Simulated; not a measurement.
**Angle-resolved view of the (100) face of hcp Be (16-atom slab)**

Wanted: the bands by layer, the work function or ionisation potential, and valence spectra of the (100) face of hcp Be (16-atom slab).

Calculated with an electronic-structure code; DFT, PBEsol, plane-wave PAW, default files, scalar-relativistic.

## 1. Set-up

It takes space group P6_3/mmc (No. 194, hexagonal). Conventional cell: a = 2.285 Å, b = 2.285 Å, c = 3.584 Å, α = 90.00°, β = 90.00°, γ = 120.00°. Nearest to Be lie 12 Be at 2.23 to 2.29 Å.

Structure file:

```cif
data_structure
_symmetry_space_group_name_H-M 'P 1'
_symmetry_Int_Tables_number 1
_cell_length_a 2.2853
_cell_length_b 2.2853
_cell_length_c 3.5842
_cell_angle_alpha 90.000
_cell_angle_beta 90.000
_cell_angle_gamma 120.000
_cell_volume 16.21
loop_
_atom_site_label
_atom_site_type_symbol
_atom_site_fract_x
_atom_site_fract_y
_atom_site_fract_z
_atom_site_occupancy
Be1 Be 0.66667 0.33333 0.75000 1
Be2 Be 0.33333 0.66667 0.25000 1
```

## 2. The crystal that the slab is cut from

The crystal itself, as given and without relaxation, is the reference for what the surface changes.

input.yaml

```yaml
crystal:
  lattice:
    - [2.2853, 0.0, 0.0]
    - [-1.14265, 1.9791278553, 0.0]
    - [0.0, 0.0, 3.5842]
  atoms:
    - { symbol: Be, position: [0.6666666667, 0.3333333333, 0.75] }
    - { symbol: Be, position: [0.3333333333, 0.6666666667, 0.25] }
kpoints:
  mp_grid: { grid: [12, 12, 6] }
scf:
  occupations: { method: fermi_dirac, width: 0.05 }
  n_extra_bands: 4
hamiltonian:
  xc: pbesol
  pseudopotentials: { kind: paw }
output:
  forces: true
  stress: true
```

On the command line:

```sh
$ dft run input.yaml --threads 4 --pin off --max-ram 10240MiB --backend cpu --events-out ev --progress --plain --runs-dir out
```

Numbers of over 12 decimals in the logs are rounded to 6 here.

What it wrote:

```text
scf.n_extra_bands = 4 over 2 filled bands (N_el = 4.0): the run solves 6 bands
Engine: dft, aarch64-unknown-linux-gnu
Pseudopotentials: kind: paw
Pseudopotential: Be, paw, valence charge 2, recommended cutoff 420 eV (normal), Be.paw
Functional definition: PBEsol
  exchange = pbesol_x
  correlation = pbesol_c
Crystal: 2 atoms, lattice volume = 16.211 Å³
Basis set: ecut = 420 eV, 311 PW (Γ), exchange–correlation on 32×32×48 points (8 copies of the dense FFT grid, shifted against one another)
Bands: 6, of which v1, the nominal top of the filled ones, is band 2 counted from 1 (1 counted from 0)
Symmetry: 24 space group operations
Space group: P63/mmc (ITA 194), of the structure as read, at distance tolerance 2.5e-5 Å
k-points: 76 of 864
Non-local potential: Be, projectors of the file, l = 0: 2, l = 1: 2, l = 2: 1
PAW form: soft (Blöchl's): semilocal exchange-correlation on the pseudo side does not see the compensation charge
PAW frozen core: Be, regenerated for the run's functional, and the local potential with it (the file was generated under x = pbe(κ = 0.804, μ = 0.219515), c = pbe(β = 0.066725))
PAW one-centre angular grid: Be, 110 points (default); XC on 64 Gauss nodes
Initial density: superposition of atomic densities (neutral atoms: chi_scale 0, normalization atom), corrected by the library's trained network
Initial wavefunctions: pseudopotential atomic-orbital guess
Functional: x = pbesol(κ = 0.804, μ = 0.123457), c = pbesol(β = 0.046)
SCF iter   1: F=—  HF=-180.697481 eV  |F-HF|=—  |Δ(HF+E_count)|=         —  Δρ=1.62e-3  dr2=3.33e-4  ethr=1.77e-3  ⟨swp⟩=5.4  Hψ=4104  notcnv=0
preconditioner: auto → none  [insulator: Δε(μ)=0.126 eV  Ē_g=12.665 eV  σ=0.050 eV  W_gap=0.55  n_scr=2 (ndim 8)  ℏωp=18.4 eV  f_vac=0.000  D(μ)=0.19/eV (n_scr^D=0)  ε∞_Penn≈3.1]
SCF iter   2: F=—  HF=-180.697384 eV  |F-HF|=—  |Δ(HF+E_count)|=   9.63e-5  Δρ=7.52e-4  dr2=6.96e-5  ethr=8.32e-6  ⟨swp⟩=1.2  Hψ=1084  notcnv=0
SCF iter   3: F=—  HF=-180.697405 eV  |F-HF|=—  |Δ(HF+E_count)|=   2.04e-5  Δρ=1.88e-5  dr2=2.75e-8  ethr=1.74e-6  ⟨swp⟩=1.0  Hψ=456  notcnv=0
iter 4 did not close the SCF: its close was put off for the readings that it lacked (scf_convergence_deferred on its scf_iter line)
SCF iter   4: F=-180.697405 eV  HF=-180.697405 eV  |F-HF|=5.57e-10  |Δ(HF+E_count)|=   1.12e-7  Δρ=3.75e-6  dr2=1.52e-9  ethr=6.87e-10  ⟨swp⟩=2.0  Hψ=614  notcnv=0
iter 5 did not close the SCF: its close was put off for the readings that it lacked (scf_convergence_deferred on its scf_iter line)
SCF iter   5: F=-180.697405 eV  HF=-180.697405 eV  |F-HF|=3.98e-13  |Δ(HF+E_count)|=  5.07e-10  Δρ=2.64e-7  dr2=4.55e-12  ethr=3.80e-11  ⟨swp⟩=1.0  Hψ=457  notcnv=0
SCF iter   6: F=-180.697405 eV  HF=-180.697405 eV  |F-HF|=0.00e0  |Δ(HF+E_count)|=  1.90e-12  Δρ=1.47e-8  dr2=1.62e-14  ethr=1.00e-12  ⟨swp⟩=1.0  Hψ=1140  notcnv=0
SCF 1 converged in 6 iterations: F = -180.697405 eV  dr2 = 1.62e-14
  greatest PAW one-centre occupation: 0.354 electrons in one spin orbital (limit 2), on the Be atom at site 1 (counted from 0), in its partial waves of l = 0
SCF converged after 6 iterations
Free energy (F): -180.697405 eV
Harris-Foulkes:  -180.697405 eV  (|F-HF|=0.00e0)
Internal energy: -180.695955 eV  (E = F + TS)
E sigma→0 (E₀):  -180.696680 eV
Entropy (-TS):   -0.001450 eV (-0.725 meV/atom)
Fermi energy:    8.297360 eV
--- Per-component energies (eV) ---
  E_band       = 11.559165
  E_kinetic    = 41.478989
  E_local      = 5.420895  (includes V_loc(G=0)·N_el)
  E_nonlocal   = 8.711693
  E_hartree    = 0.079168
  E_xc         = -39.194499
  E_vxc        = -41.527992  (∫ρ·V_xc dr)
  E_paw        = -114.416062  (= ΣΔE_a)
  E_vpaw       = -2.682757  (= ΣTr[D̂ρ^β])
  E_aug_tail   = -0.000001  (compensation charges beyond the density's cutoff)
  E_ewald      = -82.795202
  E_core_change = 0.019063  (= ΣΔE_core)
  E_smearing   = -0.001450  (= −TS)
  E_closure    = -0.000000  (closes the sum)
  Σ components = -180.697405   (vs F -180.697405, Δ=0.00e0)
--- Forces (eV/Å), atoms counted from 1 ---
  atom   1  Be    -0.00000000     0.00000000     0.00000000
  atom   2  Be    -0.00000000     0.00000000     0.00000000
  max |Σ_I F_I| component: 1.11e-16 eV/Å
--- Stress (GPa, compression-positive) ---
       -4.348613       0.000000       0.000000
       -0.000000      -4.348613       0.000000
        0.000000       0.000000      -3.243454
  P = ⅓ Tr σ = -3.9802 GPa (-39.802 kbar)
```

It took 0.31 s on 4 threads of Arm Neoverse V2, shared host; peak memory 0.22 GiB; 0.68 s of CPU time.

In the SCF lines HF is the Harris–Foulkes energy and dr2 the Hartree energy of the density residual, in eV; the loop may stop once dr2 is under the threshold and the program's other checks hold. Hψ counts applications of the Hamiltonian.

This step gave:

- free energy: -180.6974 eV
- energy at zero smearing: -180.6967 eV
- smearing term TS: 0.001450 eV
- Fermi energy: 8.297 eV
- symmetry operations: 24
- pressure: -3.980 GPa

At this lattice the functional leaves a pressure of -4.0 GPa, which narrows the bands against the functional's own equilibrium.

The run ends at a pressure of -3.98 GPa.

## 3. Relaxing the atoms

System of this step: Be. The cell holds 16 atoms: 16 Be. Its edges and angles: a = 2.285 Å, b = 3.584 Å, c = 28.514 Å, α = 90.0°, β = 90.0°, γ = 90.0°. It derives from Be. How the cell was made: stoichiometric; both faces alike. Regions: L1, 1 atom (1 Be); L2, 1 atom (1 Be); L3, 1 atom (1 Be); mid, 4 atoms (4 Be); rest, 9 atoms (9 Be). Vacuum lies along c.

Levels and vacuum steps follow bond lengths, so the atoms are relaxed first. 6 atoms are held to stand for the bulk.

input.yaml

```yaml
crystal:
  lattice:
    - [2.2853, 0.0, 0.0]
    - [0.0, 3.5842, 0.0]
    - [0.0, 0.0, 28.5136042721]
  atoms:
    - { symbol: Be, position: [0.5, 0.25, 0.754503151] }
    - { symbol: Be, position: [1.0, 0.75, 0.731366501] }
    - { symbol: Be, position: [1.0, 0.25, 0.685093201] }
    - { symbol: Be, position: [0.5, 0.75, 0.661956551] }
    - { symbol: Be, position: [0.5, 0.25, 0.61568325] }
    - { symbol: Be, position: [1.0, 0.75, 0.5925466] }
    - { symbol: Be, position: [1.0, 0.25, 0.5462733] }
    - { symbol: Be, position: [0.5, 0.75, 0.52313665] }
    - { symbol: Be, position: [0.5, 0.25, 0.47686335] }
    - { symbol: Be, position: [1.0, 0.75, 0.4537267] }
    - { symbol: Be, position: [1.0, 0.25, 0.4074534] }
    - { symbol: Be, position: [0.5, 0.75, 0.38431675] }
    - { symbol: Be, position: [0.5, 0.25, 0.338043449] }
    - { symbol: Be, position: [1.0, 0.75, 0.314906799] }
    - { symbol: Be, position: [1.0, 0.25, 0.268633499] }
    - { symbol: Be, position: [0.5, 0.75, 0.245496849] }
kpoints:
  mp_grid: { grid: [14, 8, 1] }
scf:
  occupations: { method: fermi_dirac, width: 0.05 }
  n_extra_bands: 13
hamiltonian:
  xc: pbesol
  pseudopotentials: { kind: paw }
output:
  forces: true
  write_potential: true
  volumetric_format: []
relax:
  f_tol: 0.03
  max_steps: 45
  constraints: [{ sites: [5, 6, 7, 8, 9, 10] }]
```

What it wrote:

```text
[...]
Crystal: 16 atoms, lattice volume = 233.554 Å³
Basis set: ecut = 420 eV, 4531 PW (Γ), exchange–correlation on 32×48×384 points (8 copies of the dense FFT grid, shifted against one another)
Bands: 29, of which v1, the nominal top of the filled ones, is band 16 counted from 1 (15 counted from 0)
Symmetry: 8 space group operations
[...]
k-points: 40 of 112
[...]
SCF iter   1: F=—  HF=-1443.367100 eV  |F-HF|=—  |Δ(HF+E_count)|=         —  Δρ=3.12e-3  dr2=8.75e-1  ethr=1.77e-3  ⟨swp⟩=11.9  Hψ=10571  notcnv=0  defer=71
[...]
SCF iter   6: F=-1443.333359 eV  HF=-1443.333359 eV  |F-HF|=5.33e-7  |Δ(HF+E_count)|=   6.66e-8  Δρ=1.09e-5  dr2=8.94e-7  ethr=2.30e-8  ⟨swp⟩=10.2  Hψ=8608  notcnv=0
SCF 1 converged in 6 iterations: F = -1443.333359 eV  dr2 = 8.94e-7
[...]
relax step   1: F+E_penalty+E_count = -1443.33335874 eV  Δ(F+E_penalty+E_count) = +0.000e0 eV  max|allowed force component| = 5.155e-1 eV/Å  Δτ_max = 0.0000 Å  (6 SCF iters, dr2 threshold 2.25e-5 eV, accepted)
[...]
iter 1 solved again at ethr=6.92e-4 eV; its pass at ethr=3.10e-3 eV (dr2=2.22e-1 eV) is discarded
[...]
SCF iter   6: F=-1443.435245 eV  HF=-1443.435245 eV  |F-HF|=1.54e-7  |Δ(HF+E_count)|=   7.46e-6  Δρ=1.47e-5  dr2=1.64e-6  ethr=5.19e-8  ⟨swp⟩=12.5  Hψ=8480  notcnv=0
SCF 2 converged in 6 iterations: F = -1443.435245 eV  dr2 = 1.64e-6
[...]
relax step   2: F+E_penalty+E_count = -1443.43524516 eV  Δ(F+E_penalty+E_count) = -1.019e-1 eV  max|allowed force component| = 1.798e-1 eV/Å  Δτ_max = 0.1453 Å  (6 SCF iters, dr2 threshold 1.66e-5 eV, accepted)
SCF iter   1: F=—  HF=-1443.467173 eV  |F-HF|=—  |Δ(HF+E_count)|=         —  Δρ=2.29e-3  dr2=8.66e-2  ethr=2.78e-3  ⟨swp⟩=4.8  Hψ=4113  notcnv=0  defer=162
[...]
SCF iter   6: F=-1443.459057 eV  HF=-1443.459057 eV  |F-HF|=3.64e-7  |Δ(HF+E_count)|=   1.10e-6  Δρ=1.05e-5  dr2=1.09e-6  ethr=6.31e-9  ⟨swp⟩=10.5  Hψ=8494  notcnv=0
SCF 3 converged in 6 iterations: F = -1443.459057 eV  dr2 = 1.09e-6
[...]
relax step   3: F+E_penalty+E_count = -1443.45905666 eV  Δ(F+E_penalty+E_count) = -2.381e-2 eV  max|allowed force component| = 3.430e-2 eV/Å  Δτ_max = 0.0848 Å  (6 SCF iters, dr2 threshold 2.02e-6 eV, accepted)
[...]
relax step   4: F+E_penalty+E_count = -1443.45849053 eV  Δ(F+E_penalty+E_count) = +5.661e-4 eV  max|allowed force component| = 6.224e-2 eV/Å  Δτ_max = 0.0224 Å  (6 SCF iters, rejected (line search))
SCF iter   1: F=—  HF=-1443.460710 eV  |F-HF|=—  |Δ(HF+E_count)|=         —  Δρ=7.29e-4  dr2=7.91e-3  ethr=2.06e-4  ⟨swp⟩=3.2  Hψ=3132  notcnv=0  defer=196
[...]
SCF iter   6: F=-1443.459730 eV  HF=-1443.459730 eV  |F-HF|=3.30e-8  |Δ(HF+E_count)|=   1.40e-7  Δρ=2.45e-6  dr2=2.75e-8  ethr=3.13e-10  ⟨swp⟩=10.9  Hψ=7453  notcnv=0
SCF 5 converged in 6 iterations: F = -1443.459730 eV  dr2 = 2.75e-8
relax step   5: F+E_penalty+E_count = -1443.45972967 eV  Δ(F+E_penalty+E_count) = -6.730e-4 eV  max|allowed force component| = 5.941e-3 eV/Å  Δτ_max = 0.0109 Å  (6 SCF iters, accepted)
NSCF: frozen V_eff on 40 k-points
the band table was solved once a step of the walk had ended and its energy, with any forces and stress, was formed, with the checks that follow a solve (9621 applications of the Hamiltonian). They found nothing against the state; the energy, forces and stress were not computed again (output.eigenvalues in the input reference)
WARN: The output density's exchange-correlation potential varies sharply where the density is thin. Do not read a vacuum level from v_tot or v_xc, or from such a field of the output density. On a cell that repeats whose density bears no net charge and no dipole along the vacuum's axis use v_es (v_loc + v_h of the components); under efield.dipole_correction with no amplitude use v_es + v_field, which holds any externa [...]
SCF converged after 6 iterations
Free energy (F): -1443.459730 eV
[...]
Internal energy: -1443.436629 eV  (E = F + TS)
E sigma→0 (E₀):  -1443.448179 eV
Entropy (-TS):   -0.023101 eV (-1.444 meV/atom)
Fermi energy:    2.282376 eV
[...]
--- Forces (eV/Å), atoms counted from 1 ---
  atom   1  Be     0.00000000     0.00000000    -0.00594077
  atom   2  Be     0.00000000     0.00000000    -0.00262952
  atom   3  Be     0.00000000     0.00000000    -0.00349137
  atom   4  Be     0.00000000     0.00000000    -0.00079549
  atom   5  Be    -0.00000000     0.00000000     0.00163302
  atom   6  Be     0.00000000     0.00000000    -0.01385858
  atom   7  Be     0.00000000     0.00000000    -0.18541349
  atom   8  Be    -0.00000000     0.00000000     0.00343378
  atom   9  Be     0.00000000    -0.00000000    -0.00343378
  atom  10  Be    -0.00000000    -0.00000000     0.18541349
  atom  11  Be    -0.00000000    -0.00000000     0.01385858
  atom  12  Be     0.00000000    -0.00000000    -0.00163302
  atom  13  Be    -0.00000000    -0.00000000     0.00079549
  atom  14  Be    -0.00000000    -0.00000000     0.00349137
  atom  15  Be    -0.00000000    -0.00000000     0.00262952
  atom  16  Be    -0.00000000    -0.00000000     0.00594077
  max |Σ_I F_I| component: 0.00e0 eV/Å
--- Band table (eV; the first three rows and the last of 40) ---
  k-point 0: bands = [... 12 lower, 0.0019, 0.6805, 1.1840, 2.3349, 2.5327, 3.3171, 3.4033, 3.4679, ... 9 higher]
  k-point 1: bands = [... 12 lower, -0.8706, 0.1036, 0.5989, 1.0709, 3.1419, 3.2250, 4.4178, 4.5199, ... 9 higher]
  k-point 2: bands = [... 12 lower, -1.2697, -0.9374, -0.2976, 0.1223, 2.6179, 2.8374, 4.8540, 5.2597, ... 9 higher]
  k-point 39: bands = [... 12 lower, -0.6370, -0.6370, -0.3063, -0.3063, 4.0331, 4.0331, 4.0531, 4.0531, ... 9 higher]
--- Relaxed structure (5 steps of the walk, 4 accepted, 0 SCFs on fresh bases) ---
  F+E_penalty+E_count = -1443.45972967 eV   max|allowed force component| = 5.941e-3 eV/Å
  atoms:
    - { symbol: Be, position: [0.500000, 0.25, 0.746055] }
    - { symbol: Be, position: [1.000000, 0.750000, 0.729255] }
    - { symbol: Be, position: [1.000000, 0.25, 0.680189] }
    - { symbol: Be, position: [0.500000, 0.750000, 0.661280] }
    - { symbol: Be, position: [0.500000, 0.25, 0.613152] }
    - { symbol: Be, position: [1.000000, 0.750000, 0.5925466] }
    - { symbol: Be, position: [1.000000, 0.25, 0.5462733] }
    - { symbol: Be, position: [0.500000, 0.750000, 0.52313665] }
    - { symbol: Be, position: [0.500000, 0.25, 0.47686335] }
    - { symbol: Be, position: [1.000000, 0.750000, 0.4537267] }
    - { symbol: Be, position: [1.000000, 0.25, 0.407453] }
    - { symbol: Be, position: [0.500000, 0.750000, 0.386848] }
    - { symbol: Be, position: [0.500000, 0.25, 0.338720] }
    - { symbol: Be, position: [1.000000, 0.750000, 0.319811] }
    - { symbol: Be, position: [1.000000, 0.25, 0.270745] }
    - { symbol: Be, position: [0.500000, 0.750000, 0.253945] }
```

Wall time 19 s (4 threads); peak memory 0.67 GiB.

The steps of the relaxation:

```
step  energy less that of the first step (eV)  largest force component (eV/Å)
   1                                   0.0000                          0.5155
   2                                  -0.1019                          0.1798
   3                                  -0.1257                          0.0343
   4                                  -0.1251                          0.0622
   5                                  -0.1264                          0.0059
```

Relaxation step 4 was tried and not accepted.

The run keeps the 8 symmetry operations that it works with, so distortions that break them were not tested.

The atoms that moved most (Å):

```
atom     dx     dy      dz  length
Be16  0.000  0.000   0.241   0.241
 Be1  0.000  0.000  -0.241   0.241
 Be3  0.000  0.000  -0.140   0.140
Be14  0.000  0.000   0.140   0.140
 Be5  0.000  0.000  -0.072   0.072
Be12  0.000  0.000   0.072   0.072
Be15  0.000  0.000   0.060   0.060
 Be2  0.000  0.000  -0.060   0.060
```

Numbers from this step:

| Item | Value |
| --- | --- |
| free energy | -1443.4597 eV |
| energy at zero smearing | -1443.4482 eV |
| smearing term TS | 0.02310 eV |
| Fermi energy | 2.282 eV |
| symmetry operations | 8 |
| work function, upper face | 4.573 eV |
| work function, lower face | 4.573 eV |

The relaxation ends 7.9 meV an atom lower, with a largest force component of 0.0059 eV/Å on the free atoms.

[end of part 1 of 3]

[Logs are printed without paths, hosts, clocks, repeated set-up lines and the standing remarks that a program may print on its own settings, such as how far it seeks lower states.]

[Hosts, paths, dates, database ids (printed as entryN), source tags and the programs' standing remarks are cut or masked in the printed files.]

[Maps of the electrostatic potential energy from the program leave out the sawtooth potential of an applied field or a dipole correction, so their vacuum need not be flat; work functions include it.]
